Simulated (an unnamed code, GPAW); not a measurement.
**Polarisability and absorbance of two-dimensional WSO (model structure)**

Aim: how much light one layer of WSO (model structure) absorbs, and at which energies. The structure is a model built here, which may or may not match a known phase. The cell is first relaxed with the unnamed code.

Method: DFT, LDA, plane-wave PAW (GPAW data sets), scalar-relativistic, RPA, optical limit, in GPAW 26.7.0.

### 1. Starting point

The cell holds 3 atoms: 1 W, 1 S and 1 O. Cell: a = 2.860 Å, b = 2.860 Å, c = 29.470 Å, α = 90.0°, β = 90.0°, γ = 60.0°. The S of the upper face replaced by O in a single layer of WS2. Vacuum lies along c. The height across the vacuum is the one that the program set for its solve, not the one typed.

### 2. Relaxation

The structure was built or cut out here, so it is relaxed before any spectrum is computed.

This step: DFT, LDA, plane-wave PAW, default files, scalar-relativistic, relaxation (unnamed code).

input.yaml

```yaml
crystal:
  lattice:
    - [2.8600274251, 0.0, 0.0]
    - [1.4300137125, 2.4768564056, 0.0]
    - [0.0, 0.0, 19.130357]
  atoms:
    - { symbol: W, position: [0.3333333333, 0.3333333333, 0.49911008] }
    - { symbol: S, position: [0.0, 0.0, 0.4259033] }
    - { symbol: O, position: [0.0, 0.0, 0.5740967] }
  periodic: [true, true, false]
kpoints:
  mp_grid: { grid: [9, 9, 1] }
scf:
  occupations: { method: fermi_dirac, width: 0.05 }
hamiltonian:
  xc: lda
output:
  forces: true
  stress: true
  write_density: true
  write_potential: true
  elf: true
  volumetric_format: npy
relax:
  f_tol: 0.02
  max_steps: 50
  cell: {}
```

Launch:

```
$ dft run input.yaml --threads 1 --pin off --max-ram 4096MiB --backend cpu --events-out ev --progress --plain --runs-dir out
```

Numbers of over 12 decimals in the logs are rounded to 6 here.

The log of the run:

```text
Warning: crystal.periodic: the lattice vector that does not repeat stood 0.000° off the slab's normal, 19.130 Å along it as the deck builds it. The run solves the slab on a vector along the normal, 29.470 Å long, with every atom where it was (on the deck's vector they left 16.30 Å outside them, and the widest stretch free of ions among them is 1.43 Å). A fractional position that the run reports is one of the run's ce [...]
crystal.periodic: the lattice vector that does not repeat stood 0.000° off the slab's normal, 19.130 Å along it as the deck builds it. The run solves the slab on a vector along the normal, 29.470 Å long, with every atom where it was (on the deck's vector they left 16.30 Å outside them, and the widest stretch free of ions among them is 1.43 Å). A fractional position that the run reports is one of the run's cell, which [...]
Engine: dft, aarch64-unknown-linux-gnu
Pseudopotentials: kind: paw
Pseudopotential: W, paw, valence charge 14, recommended cutoff 420 eV (normal), W.paw
Pseudopotential: S, paw, valence charge 6, recommended cutoff 420 eV (normal), S.paw
Pseudopotential: O, paw, valence charge 6, recommended cutoff 420 eV (normal), O.paw
Functional definition: SPW92
  exchange = slater_x
  correlation = pw_c
Crystal: 3 atoms, lattice volume = 208.762 Å³
Basis set: ecut = 420 eV, 4083 PW (Γ)
Bands: 17, of which v1, the nominal top of the filled ones, is band 13 counted from 1 (12 counted from 0)
Symmetry: 6 space group operations
Space group: P3m1 (ITA 156), of the structure as read, at distance tolerance 5.9e-5 Å
k-points: 12 of 81 (time reversal used)
Non-local potential: W, projectors of the file, l = 0: 3, l = 1: 2, l = 2: 2, l = 3: 1
Non-local potential: S, projectors of the file, l = 0: 2, l = 1: 2, l = 2: 2
Non-local potential: O, projectors of the file, l = 0: 2, l = 1: 2, l = 2: 1
PAW form: soft (Blöchl's): semilocal exchange-correlation on the pseudo side does not see the compensation charge
PAW frozen core: W, regenerated for the run's functional, and the local potential with it (the file was generated under x = pbe(κ = 0.804, μ = 0.219515), c = pbe(β = 0.066725))
PAW frozen core: S, regenerated for the run's functional, and the local potential with it (the file was generated under x = pbe(κ = 0.804, μ = 0.219515), c = pbe(β = 0.066725))
PAW frozen core: O, regenerated for the run's functional, and the local potential with it (the file was generated under x = pbe(κ = 0.804, μ = 0.219515), c = pbe(β = 0.066725))
PAW one-centre angular grid: W, 590 points (default); XC on 64 Gauss nodes
PAW one-centre angular grid: S, 110 points (default); XC on 64 Gauss nodes
PAW one-centre angular grid: O, 110 points (default); XC on 64 Gauss nodes
Initial density: superposition of atomic densities (neutral atoms: chi_scale 0, normalization atom), corrected by the library's trained network
Initial wavefunctions: pseudopotential atomic-orbital guess
Functional: x = slater, c = lda
SCF iter   1: F=—  HF=-11554.671954 eV  |F-HF|=—  |Δ(HF+E_count)|=         —  Δρ=1.89e-2  dr2=2.42e0  ethr=1.77e-3  ⟨swp⟩=15.7  Hψ=2192  notcnv=0
preconditioner: auto → Resta (q_TF=auto, 1.928 Å⁻¹)  ε∞=2.1  [insulator: Δε(μ)=2.128 eV  Ē_g=10.232 eV  σ=0.050 eV  W_gap=1.00  n_scr=18 (ndim 8)  ℏωp=10.9 eV  f_vac=0.788  D(μ)=0.00/eV (n_scr^D=0)  ε∞_Penn≈2.1  vacuum switching on, ρ_ref=7.6e-3 e/Å³]
SCF iter   2: F=—  HF=-11555.432293 eV  |F-HF|=—  |Δ(HF+E_count)|=   7.60e-1  Δρ=3.74e-2  dr2=8.76e0  ethr=1.77e-3  ⟨swp⟩=6.8  Hψ=833  notcnv=0  recentre
SCF iter   3: F=—  HF=-11554.470762 eV  |F-HF|=—  |Δ(HF+E_count)|=   9.62e-1  Δρ=3.76e-3  dr2=2.72e-2  ethr=1.77e-3  ⟨swp⟩=5.2  Hψ=630  notcnv=0
SCF iter   4: F=—  HF=-11554.471871 eV  |F-HF|=—  |Δ(HF+E_count)|=   1.11e-3  Δρ=3.04e-3  dr2=3.16e-2  ethr=1.04e-4  ⟨swp⟩=3.8  Hψ=661  notcnv=0
SCF iter   5: F=—  HF=-11554.469800 eV  |F-HF|=—  |Δ(HF+E_count)|=   2.07e-3  Δρ=1.82e-3  dr2=1.91e-2  ethr=1.04e-4  ⟨swp⟩=2.6  Hψ=287  notcnv=0
SCF iter   6: F=—  HF=-11554.468259 eV  |F-HF|=—  |Δ(HF+E_count)|=   1.54e-3  Δρ=2.92e-4  dr2=8.82e-4  ethr=7.33e-5  ⟨swp⟩=2.0  Hψ=269  notcnv=0
SCF iter   7: F=—  HF=-11554.468264 eV  |F-HF|=—  |Δ(HF+E_count)|=   5.46e-6  Δρ=1.00e-4  dr2=1.70e-4  ethr=3.39e-6  ⟨swp⟩=4.0  Hψ=479  notcnv=0
SCF iter   8: F=—  HF=-11554.468244 eV  |F-HF|=—  |Δ(HF+E_count)|=   2.05e-5  Δρ=3.81e-5  dr2=8.14e-6  ethr=6.52e-7  ⟨swp⟩=3.4  Hψ=412  notcnv=0
SCF iter   9: F=—  HF=-11554.468203 eV  |F-HF|=—  |Δ(HF+E_count)|=   4.05e-5  Δρ=2.04e-5  dr2=1.01e-6  ethr=3.13e-8  ⟨swp⟩=3.8  Hψ=496  notcnv=0
SCF iter  10: F=-11554.468203 eV  HF=-11554.468203 eV  |F-HF|=7.21e-8  |Δ(HF+E_count)|=   2.12e-7  Δρ=6.10e-6  dr2=8.16e-8  ethr=3.85e-10  ⟨swp⟩=16.9  Hψ=2641  notcnv=0
SCF 1 converged in 10 iterations: F = -11554.468203 eV  dr2 = 8.16e-8
  greatest PAW one-centre occupation: 1.000 electrons in one spin orbital (limit 2), on the W atom at site 0 (counted from 0), in its partial waves of l = 0
relax step   1: F+E_penalty+E_count = -11554.46820279 eV  Δ(F+E_penalty+E_count) = +0.000e0 eV  max|allowed force component| = 1.224e1 eV/Å  Δτ_max = 0.0000 Å  P = +17.482 N/m  Ω = 208.762 Å³  fix = [c, alpha, beta]  reactions: c +0.000 N/m  (10 SCF iters, dr2 threshold 1.00e-7 eV, accepted)
Crystal: 3 atoms, lattice volume = 219.465 Å³
Basis set: ecut = 420 eV, 4215 PW (Γ)
Initial density: handed on by an earlier stage of this run
Initial wavefunctions: those handed on with the density
iter 1 solved again at ethr=2.31e-3 eV; its pass at ethr=3.10e-3 eV (dr2=6.00e-1 eV) is discarded
SCF iter   1: F=—  HF=-11556.284756 eV  |F-HF|=—  |Δ(HF+E_count)|=         —  Δρ=1.94e-2  dr2=6.01e-1  ethr=2.31e-3  ⟨swp⟩=1.0  Hψ=2288  notcnv=0
preconditioner: auto → none  [insulator: Δε(μ)=1.757 eV  Ē_g=10.647 eV  σ=0.050 eV  W_gap=1.00  n_scr=16 (ndim 8)  ℏωp=10.6 eV  f_vac=0.788  D(μ)=0.00/eV (n_scr^D=0)  ε∞_Penn≈2.0]
SCF iter   2: F=—  HF=-11556.181288 eV  |F-HF|=—  |Δ(HF+E_count)|=   1.03e-1  Δρ=1.30e-2  dr2=4.80e-1  ethr=2.31e-3  ⟨swp⟩=3.5  Hψ=495  notcnv=0
SCF iter   3: F=—  HF=-11556.124517 eV  |F-HF|=—  |Δ(HF+E_count)|=   5.68e-2  Δρ=6.10e-3  dr2=2.23e-1  ethr=1.84e-3  ⟨swp⟩=3.3  Hψ=513  notcnv=0
SCF iter   4: F=—  HF=-11556.109229 eV  |F-HF|=—  |Δ(HF+E_count)|=   1.53e-2  Δρ=3.55e-3  dr2=9.31e-2  ethr=8.58e-4  ⟨swp⟩=3.7  Hψ=352  notcnv=0
SCF iter   5: F=—  HF=-11556.099936 eV  |F-HF|=—  |Δ(HF+E_count)|=   9.29e-3  Δρ=2.04e-3  dr2=1.25e-2  ethr=3.58e-4  ⟨swp⟩=2.1  Hψ=362  notcnv=0
SCF iter   6: F=—  HF=-11556.099534 eV  |F-HF|=—  |Δ(HF+E_count)|=   4.02e-4  Δρ=6.55e-4  dr2=4.57e-4  ethr=4.80e-5  ⟨swp⟩=3.5  Hψ=443  notcnv=0
[...]
SCF iter   6: F=—  HF=-11556.144131 eV  |F-HF|=—  |Δ(HF+E_count)|=   1.91e-4  Δρ=4.12e-4  dr2=3.62e-4  ethr=1.19e-6  ⟨swp⟩=2.5  Hψ=337  notcnv=0
SCF iter   7: F=—  HF=-11556.144032 eV  |F-HF|=—  |Δ(HF+E_count)|=   9.84e-5  Δρ=6.04e-5  dr2=9.06e-6  ethr=1.19e-6  ⟨swp⟩=2.9  Hψ=415  notcnv=0
SCF iter   8: F=—  HF=-11556.143988 eV  |F-HF|=—  |Δ(HF+E_count)|=   4.39e-5  Δρ=2.28e-5  dr2=7.40e-7  ethr=3.48e-8  ⟨swp⟩=3.8  Hψ=498  notcnv=0
SCF iter   9: F=-11556.143988 eV  HF=-11556.143988 eV  |F-HF|=1.19e-7  |Δ(HF+E_count)|=   1.38e-7  Δρ=9.25e-6  dr2=1.44e-7  ethr=1.15e-9  ⟨swp⟩=18.8  Hψ=2424  notcnv=0
SCF 3 converged in 9 iterations: F = -11556.143988 eV  dr2 = 1.44e-7
relax step   3: F+E_penalty+E_count = -11556.14398823 eV  Δ(F+E_penalty+E_count) = -4.451e-2 eV  max|allowed force component| = 2.648e-1 eV/Å  Δτ_max = 0.0303 Å  P = -0.825 N/m  Ω = 223.580 Å³  energy of the carried Pulay correction = -7.865e-3 eV  fix = [c, alpha, beta]  reactions: c -0.000 N/m  (9 SCF iters, dr2 threshold 3.00e-7 eV, accepted)
[...]
relax step   4: F+E_penalty+E_count = -11556.14646083 eV  Δ(F+E_penalty+E_count) = -2.473e-3 eV  max|allowed force component| = 4.151e-2 eV/Å  Δτ_max = 0.0048 Å  P = +0.045 N/m  Ω = 222.215 Å³  energy of the carried Pulay correction = -7.163e-3 eV  fix = [c, alpha, beta]  reactions: c +0.000 N/m  (6 SCF iters, dr2 threshold 3.00e-7 eV, accepted)
[...]
relax step   5: F+E_penalty+E_count = -11556.14641873 eV  Δ(F+E_penalty+E_count) = +4.211e-5 eV  max|allowed force component| = 9.464e-3 eV/Å  Δτ_max = 0.0023 Å  P = -0.006 N/m  Ω = 222.434 Å³  energy of the carried Pulay correction = -7.276e-3 eV  fix = [c, alpha, beta]  reactions: c -0.000 N/m  (6 SCF iters, dr2 threshold 1.08e-7 eV, accepted)
[...]
relax step   6: F+E_penalty+E_count = -11556.15635981 eV  Δ(F+E_penalty+E_count) = -9.941e-3 eV  max|allowed force component| = 1.224e-2 eV/Å  Δτ_max = 0.0000 Å  P = +0.209 N/m  Ω = 222.434 Å³  fix = [c, alpha, beta]  reactions: c +0.000 N/m  stress off target by 2.09e-1 N/m on what of the cell is left free  SCF on the basis re-selected at this cell (its energy is not comparable with the rows above)  (12 SCF iters)
[...]
relax step   7: F+E_penalty+E_count = -11556.15627595 eV  Δ(F+E_penalty+E_count) = +8.387e-5 eV  max|allowed force component| = 4.492e-3 eV/Å  Δτ_max = 0.0004 Å  P = -0.002 N/m  Ω = 222.747 Å³  energy of the carried Pulay correction = -1.517e-4 eV  fix = [c, alpha, beta]  reactions: c -0.000 N/m  (6 SCF iters, dr2 threshold 6.60e-8 eV, accepted)
iter 1 solved again at ethr=2.43e-7 eV; its pass at ethr=3.10e-3 eV (dr2=6.33e-5 eV) is discarded
SCF iter   1: F=—  HF=-11556.156304 eV  |F-HF|=—  |Δ(HF+E_count)|=         —  Δρ=1.62e-5  dr2=2.00e-8  ethr=2.43e-7  ⟨swp⟩=6.9  Hψ=3302  notcnv=0
eigensolver tolerance schedule: the retry pair's looser diagonalisation over-reported the residual by 3167.49 of it (diagonalisation noise at 0.33 of the residual, at the tolerance the schedule requests for it); recorded, not acted on — ethr = c·dr2/N_el stays at c = 1.0e-1
SCF iter   2: F=—  HF=-11556.156342 eV  |F-HF|=—  |Δ(HF+E_count)|=   3.74e-5  Δρ=8.11e-6  dr2=1.73e-8  ethr=7.68e-11  ⟨swp⟩=6.5  Hψ=827  notcnv=0
SCF iter   3: F=—  HF=-11556.156372 eV  |F-HF|=—  |Δ(HF+E_count)|=   3.06e-5  Δρ=5.29e-6  dr2=1.37e-7  ethr=6.65e-11  ⟨swp⟩=4.3  Hψ=470  notcnv=0  recentre
SCF iter   4: F=—  HF=-11556.156387 eV  |F-HF|=—  |Δ(HF+E_count)|=   1.45e-5  Δρ=2.15e-6  dr2=6.71e-9  ethr=6.65e-11  ⟨swp⟩=4.6  Hψ=463  notcnv=0
SCF iter   5: F=—  HF=-11556.156395 eV  |F-HF|=—  |Δ(HF+E_count)|=   7.95e-6  Δρ=6.64e-7  dr2=2.06e-10  ethr=2.58e-11  ⟨swp⟩=2.7  Hψ=295  notcnv=0
SCF iter   6: F=—  HF=-11556.156396 eV  |F-HF|=—  |Δ(HF+E_count)|=   1.25e-6  Δρ=2.97e-7  dr2=3.90e-11  ethr=1.00e-12  ⟨swp⟩=3.5  Hψ=422  notcnv=0
SCF iter   7: F=-11556.156397 eV  HF=-11556.156397 eV  |F-HF|=1.96e-9  |Δ(HF+E_count)|=   4.83e-7  Δρ=6.49e-8  dr2=8.99e-12  ethr=1.00e-12  ⟨swp⟩=15.8  Hψ=1836  notcnv=0
SCF 8 converged in 7 iterations: F = -11556.156397 eV  dr2 = 8.99e-12
relax step   8: F+E_penalty+E_count = -11556.15639652 eV  Δ(F+E_penalty+E_count) = -1.206e-4 eV  max|allowed force component| = 4.530e-3 eV/Å  Δτ_max = 0.0000 Å  P = -0.001 N/m  Ω = 222.747 Å³  fix = [c, alpha, beta]  reactions: c -0.000 N/m  stress off target by 7.50e-4 N/m on what of the cell is left free  SCF on the basis re-selected at this cell (its energy is not comparable with the rows above)  (7 SCF iters)
basis re-selected at this cell: Δ(F+E_penalty+E_count) = -1.206e-4 eV, ΔP = +0.002 N/m vs the last step (what re-selecting the basis moved, of the pressure what is left beyond the Pulay correction that the steps carried, after the strain that the cell walked since its last selection, with what the two solves' SCF thresholds leave and, on support functions, any second-order correction that the steps lacked; it is no m [...]
WARN: The output density's exchange-correlation potential varies sharply where the density is thin. Do not read a vacuum level from v_tot or v_xc, or from such a field of the output density. On a cell that repeats whose density bears no net charge and no dipole along the vacuum's axis use v_es (v_loc + v_h of the components); under efield.dipole_correction with no amplitude use v_es + v_field, which holds any externa [...]
SCF converged after 7 iterations
Free energy (F): -11556.156397 eV
Harris-Foulkes:  -11556.156397 eV  (|F-HF|=1.96e-9)
Internal energy: -11556.156397 eV  (E = F + TS)
E sigma→0 (E₀):  -11556.156397 eV
Fermi energy:    -5.047226 eV
--- Per-component energies (eV) ---
  E_band       = -663.513706
  E_kinetic    = 736.146633
  E_local      = -50932.800997  (includes V_loc(G=0)·N_el)
  E_nonlocal   = 84.986561
  E_hartree    = 25020.956056
  E_xc         = -435.118560
  E_vxc        = -421.551461  (∫ρ·V_xc dr)
  E_paw        = -9025.277155  (= ΣΔE_a)
  E_vpaw       = -172.209006  (= ΣTr[D̂ρ^β])
  E_aug_tail   = 0.002440  (compensation charges beyond the density's cutoff)
  E_ewald      = 22994.415353
  E_core_change = 0.533272  (= ΣΔE_core)
  E_smearing   = -0.000000  (= −TS)
  E_closure    = -0.000000  (closes the sum)
  Σ components = -11556.156397   (vs F -11556.156397, Δ=0.00e0)
--- Forces (eV/Å), atoms counted from 1 ---
  atom   1  W     -0.00000000    -0.00000000    -0.00473002
  atom   2  S     -0.00000000     0.00000000     0.00426183
  atom   3  O     -0.00000000    -0.00000000    -0.00013212
  max |Σ_I F_I| component: 6.00e-4 eV/Å
--- 2D stress c σ (N/m, compression-positive) ---
       -0.000750       0.000000       0.000000
        0.000000      -0.000750       0.000000
        0.000000       0.000000      -0.000000
  P = ½ c Tr σ = -0.0007 N/m
--- Band table (eV; the first three rows and the last of 12) ---
  k-point 0: bands = [... 9 lower, -9.5327, -8.0579, -8.0579, -5.8642, -3.3693, -3.3693, -2.7930, -2.7930]
  k-point 1: bands = [... 9 lower, -9.5500, -8.4597, -8.2433, -6.0989, -3.5611, -3.3574, -3.1093, -2.5304]
  k-point 2: bands = [... 9 lower, -10.3044, -8.7785, -8.4450, -6.8867, -3.8524, -3.4028, -2.8648, -1.8323]
  k-point 11: bands = [... 9 lower, -10.9823, -10.2036, -9.0976, -6.8587, -4.1938, -2.6760, -1.5728, -0.7951]
  the weakly bound empty levels are not read free of the cell's end (no_gap_told)
--- Relaxed structure (6 steps of the walk, 6 accepted, 2 SCFs on fresh bases) ---
  F+E_penalty+E_count = -11556.15639652 eV   max|allowed force component| = 4.530e-3 eV/Å   (the final SCF, on the basis selected at the relaxed cell)
  cell:  # Å, volume = 222.7474 Å³
    - [2.954276, 2.981876283014375e-11, 0]
    - [1.477138, 2.558478, 0]
    - [0, 0, 29.469985]
  atoms:
    - { symbol: W, position: [0.333333, 0.333333, 0.329815] }
    - { symbol: S, position: [-3.317760463490784e-17, 1.130782710290298e-17, 0.274704] }
    - { symbol: O, position: [-3.618858951438903e-17, 1.1307827102902967e-17, 0.368624] }
```

The job ended after 39 s (1 thread of Arm Neoverse V2, shared host; peak memory 0.38 GiB).

With the open boundary the program solves in a cell lengthened to 29.5 Å along the normal; volumes below are of that cell.

The steps of the relaxation:

| step | energy less that of the first step (eV) | largest force component (eV/Å) | volume (Å³) |
| --- | --- | --- | --- |
| 1 | 0.0000 | 12.2431 | 208.76 |
| 2 | -1.6313 | 1.5443 | 219.47 |
| 3 | -1.6758 | 0.2648 | 223.58 |
| 4 | -1.6783 | 0.0415 | 222.21 |
| 5 | -1.6782 | 0.0095 | 222.43 |
| 6* | -1.6882 | 0.0122 | 222.43 |
| 7 | -1.6881 | 0.0045 | 222.75 |
| 8* | -1.6882 | 0.0045 | 222.75 |

Relaxation steps marked * repeat the geometry before them on a plane-wave basis chosen anew for their cell, so energy and pressure can jump there.

The run keeps the 6 symmetry operations that it works with, so distortions that break them were not tested.

| cell as run | before | after | change |
| --- | --- | --- | --- |
| a (Å) | 2.860 | 2.954 | +3.3 % |
| b (Å) | 2.860 | 2.954 | +3.3 % |

The atoms that moved most (Å, along periodic axes as changes of fractional coordinates times the final cell, across vacuum about the mean position):

| atom | dx | dy | dz | length |
| --- | --- | --- | --- | --- |
| W1 | 0.000 | 0.000 | 0.171 | 0.171 |
| O3 | 0.000 | 0.000 | -0.119 | 0.119 |
| S2 | 0.000 | 0.000 | -0.052 | 0.052 |

The relaxed structure:

```xyz
3
Lattice="2.9543 0.0000 0.0000 1.4771 2.5585 0.0000 0.0000 0.0000 29.4700" Properties=species:S:1:pos:R:3
W     1.4771    0.8528    9.7197
S     0.0000    0.0000    8.0955
O     0.0000    0.0000   10.8633
```

The relaxation ends with a largest force component of 0.0045 eV/Å.

(Part 1 of 2 ends here.)

[Machine, clock and banner lines and Python warnings are left out of the logs.]

[Logs are printed without paths, hosts, clocks, repeated set-up lines and the standing remarks that a program may print on its own settings, such as how far it seeks lower states.]

[Hosts, paths, dates, database ids (printed as entryN), source tags and the programs' standing remarks are cut or masked in the printed files.]
